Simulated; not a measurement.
## The vacancy V_F in K2LiAlF6 (Fm-3m) at charge +1

Wanted: the geometry of V_F at charge +1 in K2LiAlF6 (Fm-3m), and the states that it brings. We take a cell of 40 host atoms with 1 F taken out.

Calculated with an electronic-structure code; plane-wave PAW DFT, PBEsol; relaxation and single points of a defect supercell at fixed charge in a uniform background.

**1. The starting structure**

The cell holds 39 atoms: 8 K, 4 Li, 4 Al and 23 F. Cell: a = 7.835 Å, b = 7.835 Å, c = 7.835 Å, α = 90.0°, β = 90.0°, γ = 90.0°. It derives from K2LiAlF6 (space group Fm-3m). Nearest the centre at fractional (0.500, 0.233, 0.500): Al15 at 1.83 Å, Li12 at 2.09 Å, F23 at 2.58 Å, F19 at 2.58 Å, F25 at 2.58 Å, F38 at 2.58 Å, K1 at 2.77 Å, K7 at 2.77 Å. The cell carries charge +1.

Known beforehand: the electronic dielectric constant, 2.12, and the static one, 7.86, computed on the host (DFPT, PBEsol).

The cell's shortest repeat is 7.8 Å.

**2. Geometry, PBEsol**

The atoms start from small random displacements, which break the site symmetry. Forces are taken at one point at (¼, ¼, ¼). The cell holds 1 electron fewer than the neutral one, with a uniform background that keeps it neutral on the whole.

The input, qp1.relax/input.yaml:

```yaml
crystal:
  lattice:
    - [7.83536723, 0.0, 0.0]
    - [0.0, 7.83536723, 0.0]
    - [0.0, 0.0, 7.83536723]
  atoms:
    - { symbol: K, position: [0.25, 0.25, 0.75] }
    - { symbol: K, position: [0.25, 0.75, 0.25] }
    - { symbol: K, position: [0.75, 0.25, 0.25] }
    - { symbol: K, position: [0.75, 0.75, 0.75] }
    - { symbol: K, position: [0.25, 0.25, 0.25] }
    - { symbol: K, position: [0.25, 0.75, 0.75] }
    - { symbol: K, position: [0.75, 0.25, 0.75] }
    - { symbol: K, position: [0.75, 0.75, 0.25] }
    - { symbol: Li, position: [0.0, 0.0, 0.5] }
    - { symbol: Li, position: [0.0, 0.5, 0.0] }
    - { symbol: Li, position: [0.5, 0.0, 0.0] }
    - { symbol: Li, position: [0.5, 0.5, 0.5] }
    - { symbol: Al, position: [0.0, 0.0, 0.0] }
    - { symbol: Al, position: [0.0, 0.5, 0.5] }
    - { symbol: Al, position: [0.5, 0.0, 0.5] }
    - { symbol: Al, position: [0.5, 0.5, 0.0] }
    - { symbol: F, position: [0.23307996, 0.0, 0.0] }
    - { symbol: F, position: [0.23307996, 0.5, 0.5] }
    - { symbol: F, position: [0.73307996, 0.0, 0.5] }
    - { symbol: F, position: [0.73307996, 0.5, 0.0] }
    - { symbol: F, position: [0.0, 0.0, 0.23307996] }
    - { symbol: F, position: [0.0, 0.5, 0.73307996] }
    - { symbol: F, position: [0.5, 0.0, 0.73307996] }
    - { symbol: F, position: [0.5, 0.5, 0.23307996] }
    - { symbol: F, position: [0.26692004, 0.0, 0.5] }
    - { symbol: F, position: [0.26692004, 0.5, 0.0] }
    - { symbol: F, position: [0.76692004, 0.0, 0.0] }
    - { symbol: F, position: [0.76692004, 0.5, 0.5] }
    - { symbol: F, position: [0.0, 0.23307996, 0.0] }
    - { symbol: F, position: [0.0, 0.73307996, 0.5] }
    - { symbol: F, position: [0.5, 0.73307996, 0.0] }
    - { symbol: F, position: [0.0, 0.26692004, 0.5] }
    - { symbol: F, position: [0.0, 0.76692004, 0.0] }
    - { symbol: F, position: [0.5, 0.26692004, 0.0] }
    - { symbol: F, position: [0.5, 0.76692004, 0.5] }
    - { symbol: F, position: [0.0, 0.0, 0.76692004] }
    - { symbol: F, position: [0.0, 0.5, 0.26692004] }
    - { symbol: F, position: [0.5, 0.0, 0.26692004] }
    - { symbol: F, position: [0.5, 0.5, 0.76692004] }
  host:
    repeats: [1, 1, 1]
    atoms:
      - { symbol: K, position: [0.25, 0.25, 0.75] }
      - { symbol: K, position: [0.25, 0.75, 0.25] }
      # ... 38 more atoms of the perfect host
total_charge: 1
basis:
  ecutwfc: 420
  xc_grid: 2
hamiltonian:
  xc: pbesol
  pseudopotentials: { kind: paw, paw: { folder: soft_1 }, xc_functional: pbe }
kpoints:
  mp_grid: { grid: [1, 1, 1], shift: [0.25, 0.25, 0.25] }
scf:
  occupations: { method: fixed }
  max_iter: 100
output:
  forces: true
  charged_corrections:
    epsilon: 2.12
    static_epsilon: 7.86
    defect_position: [0.5, 0.23308, 0.5]
relax:
  f_tol: 0.02
  max_steps: 80
  random_displacement: { seed: 5276 }
checkpoint:
  write: "../qp1.relax.run"
  compress: false
  write_wavefunctions: true
  write_every: 100000
```

Run with:

```sh
dft run input.yaml --threads 8 --pin off --max-ram 15073MiB --backend cpu --events-out ev --progress --plain --runs-dir out
```

Numbers of over 12 decimals in the logs are rounded to 6 here.

What it wrote:

```text
[... repeated set-up lines and file paths are left out, and long positions are rounded to six places ...]
Engine: dft, aarch64-unknown-linux-gnu
Pseudopotentials: kind: paw
Pseudopotential: K, paw, valence charge 9, recommended cutoff 420 eV (normal), soft_1/K.paw
Pseudopotential: Li, paw, valence charge 3, recommended cutoff 420 eV (normal), soft_1/Li.paw
Pseudopotential: Al, paw, valence charge 3, recommended cutoff 420 eV (normal), soft_1/Al.paw
Pseudopotential: F, paw, valence charge 7, recommended cutoff 420 eV (normal), soft_1/F.paw
Functional definition: PBEsol
  exchange = pbesol_x
  correlation = pbesol_c
Crystal: 39 atoms, lattice volume = 481.037 Å³
Basis set: ecut = 420 eV, 9435 PW (Γ), exchange–correlation on 108×108×108 points (8 copies of the dense FFT grid, shifted against one another)
Bands: 167, of which v1, the nominal top of the filled ones, is band 128 counted from 1 (127 counted from 0)
Symmetry: 1 space group operations
k-points: 1
Non-local potential: K, projectors of the file, l = 0: 3, l = 1: 2, l = 2: 2
Non-local potential: Li, projectors of the file, l = 0: 3, l = 1: 2, l = 2: 1
Non-local potential: Al, projectors of the file, l = 0: 2, l = 1: 2, l = 2: 1
Non-local potential: F, projectors of the file, l = 0: 2, l = 1: 2, l = 2: 1
PAW form: soft (Blöchl's): semilocal exchange-correlation on the pseudo side does not see the compensation charge
PAW frozen core: K, regenerated for the run's functional, and the local potential with it (the file was generated under x = pbe(κ = 0.804, μ = 0.219515), c = pbe(β = 0.066725))
PAW frozen core: Al, regenerated for the run's functional, and the local potential with it (the file was generated under x = pbe(κ = 0.804, μ = 0.219515), c = pbe(β = 0.066725))
PAW frozen core: F, regenerated for the run's functional, and the local potential with it (the file was generated under x = pbe(κ = 0.804, μ = 0.219515), c = pbe(β = 0.066725))
PAW one-centre angular grid: K, 110 points (default); XC on 64 Gauss nodes
PAW one-centre angular grid: Li, 110 points (default); XC on 64 Gauss nodes
PAW one-centre angular grid: Al, 110 points (default); XC on 64 Gauss nodes
PAW one-centre angular grid: F, 110 points (default); XC on 64 Gauss nodes
Initial density: superposition of atomic densities (chi_scale 0.1, normalization cell, long waves kept (reshape's long-wave potential 0.21 eV rms))
Initial wavefunctions: pseudopotential atomic-orbital guess
Functional: x = pbesol(κ = 0.804, μ = 0.123457), c = pbesol(β = 0.046)
SCF iter   1: F=—  HF=-33535.012559 eV  |F-HF|=—  |Δ(HF+E_count)|=         —  Δρ=1.00e-1  dr2=5.54e1  ethr=3.10e-3  ⟨swp⟩=5.0  Hψ=561  notcnv=0  defer=37
preconditioner: auto → Resta (q_TF=auto, 2.456 Å⁻¹)  ε∞=3.5  [insulator: Δε(μ)=3.255 eV  Ē_g=16.255 eV  n_scr=122 (ndim 8)  ℏωp=25.8 eV  f_vac=0.000  ε∞_Penn≈3.5]
SCF iter   2: F=—  HF=-33517.119890 eV  |F-HF|=—  |Δ(HF+E_count)|=    1.79e1  Δρ=3.87e-2  dr2=1.06e1  ethr=3.10e-3  ⟨swp⟩=4.0  Hψ=310  notcnv=0  defer=37
SCF iter   3: F=—  HF=-33513.397435 eV  |F-HF|=—  |Δ(HF+E_count)|=    3.72e0  Δρ=1.68e-2  dr2=2.14e0  ethr=3.10e-3  ⟨swp⟩=3.0  Hψ=267  notcnv=0  defer=37
SCF iter   4: F=—  HF=-33512.651873 eV  |F-HF|=—  |Δ(HF+E_count)|=   7.46e-1  Δρ=6.71e-3  dr2=2.08e-1  ethr=8.34e-4  ⟨swp⟩=3.0  Hψ=303  notcnv=0  defer=37
SCF iter   5: F=—  HF=-33512.635187 eV  |F-HF|=—  |Δ(HF+E_count)|=   1.67e-2  Δρ=2.63e-3  dr2=2.16e-2  ethr=8.13e-5  ⟨swp⟩=3.0  Hψ=247  notcnv=0  defer=37
SCF iter   6: F=—  HF=-33512.632893 eV  |F-HF|=—  |Δ(HF+E_count)|=   2.29e-3  Δρ=9.17e-4  dr2=3.75e-3  ethr=8.44e-6  ⟨swp⟩=3.0  Hψ=252  notcnv=0  defer=37
SCF iter   7: F=—  HF=-33512.633020 eV  |F-HF|=—  |Δ(HF+E_count)|=   1.28e-4  Δρ=2.52e-4  dr2=3.92e-4  ethr=1.47e-6  ⟨swp⟩=3.0  Hψ=280  notcnv=0  defer=37
SCF iter   8: F=—  HF=-33512.633365 eV  |F-HF|=—  |Δ(HF+E_count)|=   3.45e-4  Δρ=2.04e-4  dr2=1.29e-4  ethr=1.53e-7  ⟨swp⟩=2.0  Hψ=251  notcnv=0  defer=37
SCF iter   9: F=-33512.633389 eV  HF=-33512.633376 eV  |F-HF|=1.30e-5  |Δ(HF+E_count)|=   1.11e-5  Δρ=3.51e-5  dr2=8.16e-6  ethr=3.91e-9  ⟨swp⟩=2.0  Hψ=549  notcnv=0
SCF 1 converged in 9 iterations: F = -33512.633389 eV  dr2 = 8.16e-6
  greatest PAW one-centre occupation: 1.000 electrons in one spin orbital (limit 2), on the Li atom at site 10 (counted from 0), in its partial waves of l = 0
relax step   1: F+E_penalty+E_count = -33512.63338904 eV  Δ(F+E_penalty+E_count) = +0.000e0 eV  max|allowed force component| = 5.159e0 eV/Å  Δτ_max = 0.0000 Å  (9 SCF iters, dr2 threshold 1.00e-5 eV, accepted)
[... the SCF cycles and remarks between the steps are left out from here to the last step ...]
relax step   2: F+E_penalty+E_count = -33514.12727321 eV  Δ(F+E_penalty+E_count) = -1.494e0 eV  max|allowed force component| = 2.269e0 eV/Å  Δτ_max = 0.1984 Å  (7 SCF iters, dr2 threshold 1.00e-4 eV, accepted)
relax step   3: F+E_penalty+E_count = -33514.68726625 eV  Δ(F+E_penalty+E_count) = -5.600e-1 eV  max|allowed force component| = 4.090e-1 eV/Å  Δτ_max = 0.1567 Å  (7 SCF iters, dr2 threshold 1.00e-4 eV, accepted)
relax step   4: F+E_penalty+E_count = -33514.75196768 eV  Δ(F+E_penalty+E_count) = -6.470e-2 eV  max|allowed force component| = 1.476e-1 eV/Å  Δτ_max = 0.0734 Å  (6 SCF iters, dr2 threshold 1.05e-5 eV, accepted)
relax step   5: F+E_penalty+E_count = -33514.75465645 eV  Δ(F+E_penalty+E_count) = -2.689e-3 eV  max|allowed force component| = 2.659e-2 eV/Å  Δτ_max = 0.0214 Å  (5 SCF iters, dr2 threshold 1.36e-6 eV, accepted)
SCF iter   1: F=—  HF=-33514.756938 eV  |F-HF|=—  |Δ(HF+E_count)|=         —  Δρ=3.88e-4  dr2=6.22e-4  ethr=1.57e-6  ⟨swp⟩=5.0  Hψ=371  notcnv=0  defer=37
SCF iter   2: F=—  HF=-33514.756829 eV  |F-HF|=—  |Δ(HF+E_count)|=   1.09e-4  Δρ=1.78e-4  dr2=1.14e-4  ethr=2.43e-7  ⟨swp⟩=2.0  Hψ=199  notcnv=0  defer=37
SCF iter   3: F=—  HF=-33514.756805 eV  |F-HF|=—  |Δ(HF+E_count)|=   2.37e-5  Δρ=4.04e-5  dr2=7.16e-6  ethr=4.46e-8  ⟨swp⟩=2.0  Hψ=210  notcnv=0  defer=35
SCF iter   4: F=—  HF=-33514.754858 eV  |F-HF|=—  |Δ(HF+E_count)|=   1.95e-3  Δρ=2.79e-5  dr2=2.06e-6  ethr=2.80e-9  ⟨swp⟩=2.0  Hψ=260  notcnv=0  defer=35
SCF iter   5: F=—  HF=-33514.754858 eV  |F-HF|=—  |Δ(HF+E_count)|=   2.19e-7  Δρ=8.42e-6  dr2=2.00e-7  ethr=8.04e-10  ⟨swp⟩=2.0  Hψ=248  notcnv=0  defer=35
SCF iter   6: F=-33514.754858 eV  HF=-33514.754858 eV  |F-HF|=2.72e-9  |Δ(HF+E_count)|=   2.04e-7  Δρ=3.39e-6  dr2=2.48e-8  ethr=3.91e-11  ⟨swp⟩=4.0  Hψ=453  notcnv=0
SCF 6 converged in 6 iterations: F = -33514.754858 eV  dr2 = 2.48e-8
relax step   6: F+E_penalty+E_count = -33514.75485827 eV  Δ(F+E_penalty+E_count) = -2.018e-4 eV  max|allowed force component| = 8.300e-3 eV/Å  Δτ_max = 0.0062 Å  (6 SCF iters, accepted)
NSCF: frozen V_eff on 1 k-points
the band table was solved once a step of the walk had ended and its energy, with any forces and stress, was formed, with the checks that follow a solve (789 applications of the Hamiltonian). They found nothing against the state; [...]
SCF converged after 6 iterations
Free energy (F): -33514.754858 eV
Harris-Foulkes:  -33514.754858 eV  (|F-HF|=2.72e-9)
Internal energy: -33514.754858 eV  (E = F + TS)
E sigma→0 (E₀):  -33514.754858 eV
Fermi energy:    2.096432 eV
--- Per-component energies (eV) ---
  E_band       = -1745.446547
  E_kinetic    = 6769.124949
  E_local      = -17590.599308  (includes V_loc(G=0)·N_el)
  E_nonlocal   = 2076.459194
  E_hartree    = 6368.539043
  E_xc         = -3013.206244
  E_vxc        = -3746.664094  (∫ρ·V_xc dr)
  E_paw        = -12571.055644  (= ΣΔE_a)
  E_vpaw       = -1990.866023  (= ΣTr[D̂ρ^β])
  E_aug_tail   = 0.017096  (compensation charges beyond the density's cutoff)
  E_ewald      = -15555.949765
  E_core_change = 1.915820  (= ΣΔE_core)
  E_smearing   = -0.000000  (= −TS)
  E_closure    = 0.000000  (closes the sum)
  E_deformation_potential = 14.363762  (in the stress; not in F)
  Σ components = -33514.754858   (vs F -33514.754858, Δ=0.00e0)
--- Forces (eV/Å), atoms counted from 1 ---
  atom   1  K      0.00180353     0.00042724    -0.00078661
  atom   2  K      0.00259046    -0.00047015    -0.00001070
  atom   3  K      0.00163035    -0.00070859    -0.00064033
  atom   4  K      0.00066294    -0.00039934    -0.00122076
  atom   5  K     -0.00169938    -0.00092798     0.00034004
  atom   6  K     -0.00036402    -0.00072428    -0.00031628
  atom   7  K     -0.00187869     0.00019035     0.00055299
  atom   8  K     -0.00209377    -0.00071486     0.00124706
  atom   9  Li    -0.00023439     0.00014801    -0.00013241
  atom  10  Li    -0.00005940     0.00028445    -0.00046586
  atom  11  Li    -0.00011256    -0.00023363    -0.00030372
  atom  12  Li    -0.00007314    -0.00519986     0.00042809
  atom  13  Al    -0.00023582    -0.00101489     0.00108424
  atom  14  Al    -0.00029432     0.00041233     0.00009505
  atom  15  Al     0.00020968    -0.00647890    -0.00010878
  atom  16  Al     0.00039281    -0.00009549     0.00063158
  atom  17  F     -0.00083772     0.00051411     0.00000743
  atom  18  F     -0.00031325     0.00088367     0.00034846
  atom  19  F     -0.00071092     0.00051204     0.00044502
  atom  20  F     -0.00016997    -0.00051057     0.00040378
  atom  21  F     -0.00034632     0.00106359    -0.00074766
  atom  22  F     -0.00000369     0.00012073    -0.00021725
  atom  23  F     -0.00003631    -0.00017969     0.00039160
  atom  24  F      0.00003621     0.00089310    -0.00039511
  atom  25  F      0.00061251     0.00078608     0.00031456
  atom  26  F      0.00017285     0.00000801     0.00053098
  atom  27  F      0.00067442     0.00089364    -0.00039478
  atom  28  F      0.00058382     0.00113987     0.00041588
  atom  29  F      0.00013162     0.00038774    -0.00046602
  atom  30  F     -0.00022807     0.00013354    -0.00001248
  atom  31  F      0.00022118    -0.00030911     0.00059143
  atom  32  F      0.00013347     0.00042982    -0.00045626
  atom  33  F     -0.00020983     0.00105647    -0.00019092
  atom  34  F      0.00017676     0.00081840    -0.00022640
  atom  35  F      0.00037086     0.00830278    -0.00070400
  atom  36  F     -0.00013192     0.00053045     0.00007169
  atom  37  F     -0.00016915    -0.00063388     0.00022499
  atom  38  F      0.00001274    -0.00099623     0.00008057
  atom  39  F     -0.00025653    -0.00024346    -0.00046337
  max |Σ_I F_I| component: 9.55e-5 eV/Å
--- Charged-cell corrections in eV (Makov–Payne, q = +1.000 e, ε = 7.860) ---
  F (periodic)     = -33514.754858  (uncorrected; the corrections below are reported, never added to it)
  E_corr1          = +0.331699  (monopole, q²α_M/2εL)
  F Makov-Payne    = -33514.423159  (F + E_corr1; no measured alignment; for a localised charge, not one spread in a band: unchecked)
  no potential alignment in this run, which stands beside a crystal: run the host's input off dft write-host-input, and read the two finished runs by dft place-levels (neither reads a slab, a wire or a sheet, whose cell leaves a vacuum)
--- Band table (eV) ---
  k-point 0: bands = ["-38.9190", "-38.7403", "-38.7387", "-38.5761", [... 159 left out ...] "15.0019", "15.1264", "15.1923", "15.1937"]
--- Relaxed structure (6 steps of the walk, 6 accepted, 0 SCFs on fresh bases) ---
  F+E_penalty+E_count = -33514.75485827 eV   max|allowed force component| = 8.300e-3 eV/Å
  atoms:
    - { symbol: K, position: [0.242734, 0.251718, 0.759923] }
    - { symbol: K, position: [0.244868, 0.745245, 0.245199] }
    - { symbol: K, position: [0.759636, 0.251777, 0.243044] }
    - { symbol: K, position: [0.757486, 0.745248, 0.757755] }
    - { symbol: K, position: [0.242736, 0.251661, 0.242879] }
    - { symbol: K, position: [0.244879, 0.745112, 0.757525] }
    - { symbol: K, position: [0.759711, 0.251819, 0.759814] }
    - { symbol: K, position: [0.757403, 0.745113, 0.245045] }
    - { symbol: Li, position: [0.001070, 0.005746, 0.501429] }
    - { symbol: Li, position: [0.001234, 0.499985, 0.001466] }
    - { symbol: Li, position: [0.501246, 0.005882, 0.001287] }
    - { symbol: Li, position: [0.501224, 0.521903, 0.501376] }
    - { symbol: Al, position: [0.001196, -0.002867, 0.001411] }
    - { symbol: Al, position: [0.001194, 0.497016, 0.501380] }
    - { symbol: Al, position: [0.501259, -0.023721, 0.501458] }
    - { symbol: Al, position: [0.501163, 0.497087, 0.001373] }
    - { symbol: F, position: [0.234929, -0.002785, 0.001407] }
    - { symbol: F, position: [0.237448, 0.493620, 0.501378] }
    - { symbol: F, position: [0.723429, 0.018126, 0.501505] }
    - { symbol: F, position: [0.733868, 0.498531, 0.001394] }
    - { symbol: F, position: [0.001221, -0.002835, 0.235133] }
    - { symbol: F, position: [0.001193, 0.498460, 0.734077] }
    - { symbol: F, position: [0.501339, 0.018484, 0.723514] }
    - { symbol: F, position: [0.501172, 0.493700, 0.237633] }
    - { symbol: F, position: [0.279186, 0.018432, 0.501504] }
    - { symbol: F, position: [0.268469, 0.498497, 0.001367] }
    - { symbol: F, position: [0.767459, -0.002824, 0.001420] }
    - { symbol: F, position: [0.764905, 0.493658, 0.501347] }
    - { symbol: F, position: [0.001169, 0.230444, 0.001444] }
    - { symbol: F, position: [0.001202, 0.730501, 0.501404] }
    - { symbol: F, position: [0.501156, 0.730588, 0.001392] }
    - { symbol: F, position: [0.001117, 0.264170, 0.501379] }
    - { symbol: F, position: [0.001204, 0.764050, 0.001390] }
    - { symbol: F, position: [0.501172, 0.264230, 0.001313] }
    - { symbol: F, position: [0.501035, 0.756035, 0.501262] }
    - { symbol: F, position: [0.001173, -0.002805, 0.767698] }
    - { symbol: F, position: [0.001198, 0.498484, 0.268682] }
    - { symbol: F, position: [0.501295, 0.018823, 0.279499] }
    - { symbol: F, position: [0.501178, 0.493766, 0.765115] }
```

Elapsed: 19 s, on 8 threads of Arm Neoverse N1, shared host; peak memory 0.8 GiB.

The steps of the relaxation:

| step | energy less that of the first step (eV) | largest force component (eV/Å) |
| --- | --- | --- |
| 1 | 0.0000 | 5.1588 |
| 2 | -1.4939 | 2.2693 |
| 3 | -2.0539 | 0.4090 |
| 4 | -2.1186 | 0.1476 |
| 5 | -2.1213 | 0.0266 |
| 6 | -2.1215 | 0.0083 |

The atoms that moved most (Å, from the sites as typed, ahead of the random displacement, the mean shift of all atoms taken out):

| atom | dx | dy | dz | length |
| --- | --- | --- | --- | --- |
| Al15 | 0.001 | -0.184 | 0.000 | 0.184 |
| Li12 | 0.000 | 0.173 | 0.000 | 0.173 |
| F38 | 0.001 | 0.149 | 0.088 | 0.173 |
| F25 | 0.087 | 0.146 | 0.001 | 0.170 |
| F23 | 0.001 | 0.146 | -0.086 | 0.170 |
| F19 | -0.085 | 0.143 | 0.001 | 0.167 |
| K1 | -0.066 | 0.015 | 0.067 | 0.095 |
| K5 | -0.066 | 0.014 | -0.067 | 0.095 |

Final coordinates:

```xyz
39
Lattice="7.8354 0.0000 0.0000 0.0000 7.8354 0.0000 0.0000 0.0000 7.8354" Properties=species:S:1:pos:R:3 pbc="T T T"
K     1.9019    1.9723    5.9543
K     1.9186    5.8393    1.9212
K     5.9520    1.9728    1.9043
K     5.9352    5.8393    5.9373
K     1.9019    1.9719    1.9030
K     1.9187    5.8382    5.9355
K     5.9526    1.9731    5.9534
K     5.9345    5.8382    1.9200
Li    0.0084    0.0450    3.9289
Li    0.0097    3.9176    0.0115
Li    3.9274    0.0461    0.0101
Li    3.9273    4.0893    3.9285
Al    0.0094   -0.0225    0.0111
Al    0.0094    3.8943    3.9285
Al    3.9275   -0.1859    3.9291
Al    3.9268    3.8949    0.0108
F     1.8408   -0.0218    0.0110
F     1.8605    3.8677    3.9285
F     5.6683    0.1420    3.9295
F     5.7501    3.9062    0.0109
F     0.0096   -0.0222    1.8424
F     0.0093    3.9056    5.7518
F     3.9282    0.1448    5.6690
F     3.9269    3.8683    1.8619
F     2.1875    0.1444    3.9295
F     2.1036    3.9059    0.0107
F     6.0133   -0.0221    0.0111
F     5.9933    3.8680    3.9282
F     0.0092    1.8056    0.0113
F     0.0094    5.7237    3.9287
F     3.9267    5.7244    0.0109
F     0.0088    2.0699    3.9285
F     0.0094    5.9866    0.0109
F     3.9269    2.0703    0.0103
F     3.9258    5.9238    3.9276
F     0.0092   -0.0220    6.0152
F     0.0094    3.9058    2.1052
F     3.9278    0.1475    2.1900
F     3.9269    3.8688    5.9950
```

The largest force component ends at 0.0083 eV/Å, within the tolerance of 0.02 eV/Å. The energy fell by 2.12 eV, counted from the randomly displaced start.

The atoms nearest to the centre after the run:

| atom | distance (Å) |
| --- | --- |
| Al15 | 2.012 |
| Li12 | 2.263 |
| F38 | 2.409 |
| F25 | 2.413 |
| F23 | 2.428 |
| F19 | 2.429 |
| K5 | 2.854 |
| K3 | 2.866 |
| K1 | 2.869 |
| K7 | 2.882 |
| F24 | 2.898 |
| F18 | 2.898 |
| F28 | 2.912 |
| F39 | 2.913 |

(Continued in part 2 of 2.)

[Logs are printed without paths, hosts, clocks, repeated set-up lines and the standing remarks that a program may print on its own settings, such as how far it seeks lower states.]

[Hosts, paths, dates, database ids (printed as entryN), source tags and the programs' standing remarks are cut or masked in the printed files.]

[A defect's name tells the site on which it was built; relaxed atoms can leave that site.]

[For some hosts the program warned that the k-mesh of the response run may be too coarse for force constants and the static dielectric constant; such warnings are not shown here.]
